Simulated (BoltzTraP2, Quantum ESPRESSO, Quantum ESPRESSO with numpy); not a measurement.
Entries from a set of simulations; values are calculated unless marked as measured.

```cif
data_znse
_symmetry_space_group_name_H-M 'F-43m'
_symmetry_Int_Tables_number 216
_cell_length_a 5.6676
_cell_length_b 5.6676
_cell_length_c 5.6676
_cell_angle_alpha 90.000
_cell_angle_beta 90.000
_cell_angle_gamma 90.000
_cell_volume 182.05
loop_
_atom_site_label
_atom_site_type_symbol
_atom_site_symmetry_multiplicity
_atom_site_Wyckoff_symbol
_atom_site_fract_x
_atom_site_fract_y
_atom_site_fract_z
_atom_site_occupancy
Zn1 Zn 4 a 0.00000 0.00000 0.00000 1
Se1 Se 4 c 0.25000 0.25000 0.25000 1
_calc_subject 'What limits the mobility in ZnSe (Stilleite)'
_calc_method 'DFT LDA, scalar-relativistic, plane waves, PseudoDojo norm-conserving pseudopotentials'
_calc_program 'Quantum ESPRESSO 7.5 and Quantum ESPRESSO with numpy post-processing'
_calc_settings_of_one_run 'cutoff 86 Ry, 8×8×8 k-mesh, fixed occupations, acoustic sum rule “simple”, q direction (1, 0, 0)'
_calc_notes 'The continuum model cannot tell whether a carrier traps itself on a few atoms, as holes do in many halides and oxides. Two models stand side by side: the polaron model dresses the carrier and counts polar modes alone, while the relaxation-time model keeps the bare mass and adds acoustic and impurity scattering, so their mobilities need not agree. Hellwarth’s formula also reads low where kT is well under the phonon energy, by about 3kT/2ħω. These are closed-form models on parabolic, isotropic bands, good for trends. They leave out intervalley, optical deformation and piezoelectric scattering, so where polar coupling is weak the mobilities can be several times too high, for holes up to ten times. Semilocal functionals usually give gaps that are too small, and light masses that are too light along with them. Spin–orbit coupling is left out, which can shift and split bands of the heavier elements.'
_calc_electron_polaron 'α = 0.182, binding 5.3 meV, Hellwarth mobility (polar modes) 2510 cm²/Vs at 300 K'
_calc_hole_polaron 'α = 0.613, binding 18 meV, Hellwarth mobility (polar modes) 84.8 cm²/Vs at 300 K'
_calc_electron_mobility_model_300_k_1e17_cm_minus3 '2200 cm²/Vs'
_calc_hole_mobility_model_300_k_1e17_cm_minus3 '81.4 cm²/Vs'
_calc_electron_hydrogenic_level '6.94 meV, effective-mass donor or acceptor, conductivity mass and static constant'
_calc_electron_bohr_radius '83.6 Å'
_calc_hole_hydrogenic_level '56.6 meV, effective-mass donor or acceptor, conductivity mass and static constant'
_calc_hole_bohr_radius '10.3 Å'
_calc_froehlich_estimate_of_the_gap_shift '-23 meV, zero-point, weak-coupling estimate'
_calc_wannier_exciton_binding '11.6, 6.18 meV, with eps_inf and with eps_static'
```

Measured cost of this study's runs, whether or not they are used above (ZnSe, 2 atoms), on shared hosts:

| program | run | level | k-mesh | cutoff | dense mesh | hardware | runs | wall time |
| --- | --- | --- | --- | --- | --- | --- | --- | --- |
| Quantum ESPRESSO's pw.x | SCF | LDA | 6×6×6 to 8×8×8 | 45 Ry to 86 Ry | – | 8 MPI ranks of Arm Neoverse V1 | 9 | 3.6 to 8 s each |
| Quantum ESPRESSO's pw.x | states at fixed density | LDA | 18×18×18 to 20×20×20 | 45 Ry to 86 Ry | 18×18×18 to 20×20×20 | 8 MPI ranks of Arm Neoverse V1 | 4 | 12 to 30 s each |
| Quantum ESPRESSO's pw.x | bands at fixed density | LDA | – | 45 Ry to 86 Ry | – | 8 MPI ranks of Arm Neoverse V1 | 10 | 1.5 to 15 s each |
| BoltzTraP2 | BoltzTraP2 interpolation and integration | LDA | – | – | 18×18×18 to 20×20×20 | 8 threads of Arm Neoverse V1 | 4 | 5 to 7.1 s each |
| Quantum ESPRESSO's pw.x | relaxation of atoms | LDA | 6×6×6 | 86 Ry | – | 8 MPI ranks of Arm Neoverse V1 | 2 | 28 s each |
| Quantum ESPRESSO's ph.x | phonons by linear response | LDA | 8×8×8 | 86 Ry | – | 8 MPI ranks of Arm Neoverse V1 | 1 | 3.5 min |
| Quantum ESPRESSO's dynmat.x | zone-centre modes, IR and Raman | LDA | 8×8×8 | 86 Ry | – | 1 thread of Arm Neoverse V1 | 2 | 0.46 s each |
| Quantum ESPRESSO's pw.x | SCF | PBE | 6×6×6 to 8×8×8 | 60 Ry to 86 Ry | – | 8 MPI ranks of Arm Neoverse V1 | 6 | 4.9 to 8.4 s each |
| Quantum ESPRESSO's pw.x | states at fixed density | PBE | 18×18×18 | 60 Ry to 86 Ry | 18×18×18 | 8 MPI ranks of Arm Neoverse V1 | 2 | 23 to 24 s each |
| Quantum ESPRESSO's pw.x | bands at fixed density | PBE | – | 60 Ry to 86 Ry | – | 8 MPI ranks of Arm Neoverse V1 | 8 | 1.6 to 16 s each |
| BoltzTraP2 | BoltzTraP2 interpolation and integration | PBE | – | – | 18×18×18 | 8 threads of Arm Neoverse V1 | 2 | 5.9 to 6.4 s each |
| Quantum ESPRESSO's pw.x | relaxation of atoms | PBE | 6×6×6 | 86 Ry | – | 8 MPI ranks of Arm Neoverse V1 | 2 | 29 to 30 s each |
| Quantum ESPRESSO's pw.x | SCF | PBEsol | 6×6×6 to 8×8×8 | 86 Ry | – | 8 MPI ranks of Arm Neoverse V1 | 5 | 4.5 to 8.4 s each |
| Quantum ESPRESSO's pw.x | states at fixed density | PBEsol | 18×18×18 | 86 Ry | 18×18×18 | 8 MPI ranks of Arm Neoverse V1 | 1 | 24 s |
| Quantum ESPRESSO's pw.x | bands at fixed density | PBEsol | – | 86 Ry | – | 8 MPI ranks of Arm Neoverse V1 | 7 | 1.6 to 14 s each |
| BoltzTraP2 | BoltzTraP2 interpolation and integration | PBEsol | – | – | 18×18×18 | 8 threads of Arm Neoverse V1 | 1 | 5.7 s |
| Quantum ESPRESSO's pw.x | relaxation of atoms | PBEsol | 6×6×6 | 86 Ry | – | 8 MPI ranks of Arm Neoverse V1 | 2 | 28 s each |
| Quantum ESPRESSO's pw.x | SCF | PBE, spin-orbit | 8×8×8 | 86 Ry | – | 8 MPI ranks of Arm Neoverse V1 | 1 | 32 s |
| Quantum ESPRESSO's pw.x | states at fixed density | PBE, spin-orbit | 14×14×14 | 86 Ry | 14×14×14 | 8 MPI ranks of Arm Neoverse V1 | 1 | 60 s |
| Quantum ESPRESSO's pw.x | bands at fixed density | PBE, spin-orbit | – | 86 Ry | – | 8 MPI ranks of Arm Neoverse V1 | 1 | 67 s |
| Quantum ESPRESSO's pw.x | cell relaxation | LDA | 8×8×8 | 86 Ry | – | 8 MPI ranks of Arm Neoverse V1 | 1 | 37 s |
| Quantum ESPRESSO's pw.x | SCF (altered settings) | LDA | 8×8×8 | 22 Ry | – | 8 MPI ranks of Arm Neoverse V1 | 1 | 1.8 s |
| Quantum ESPRESSO's pw.x | states at fixed density (altered settings) | LDA | 18×18×18 | 22 Ry | 18×18×18 | 8 MPI ranks of Arm Neoverse V1 | 1 | 3.4 s |
| BoltzTraP2 | BoltzTraP2 interpolation and integration (altered settings) | LDA | – | – | 18×18×18 | 8 threads of Arm Neoverse V1 | 1 | 6.7 s |

Each time is that of one step. Some steps read the files of earlier runs, which need not all be listed here.

[Launcher and loader lines and one remark on files are left out of these logs.]

[Logs are printed without paths, hosts, clocks, repeated set-up lines and the standing remarks that a program may print on its own settings, such as how far it seeks lower states.]

[Hosts, paths, dates, database ids (printed as entryN), source tags and the programs' standing remarks are cut or masked in the printed files.]
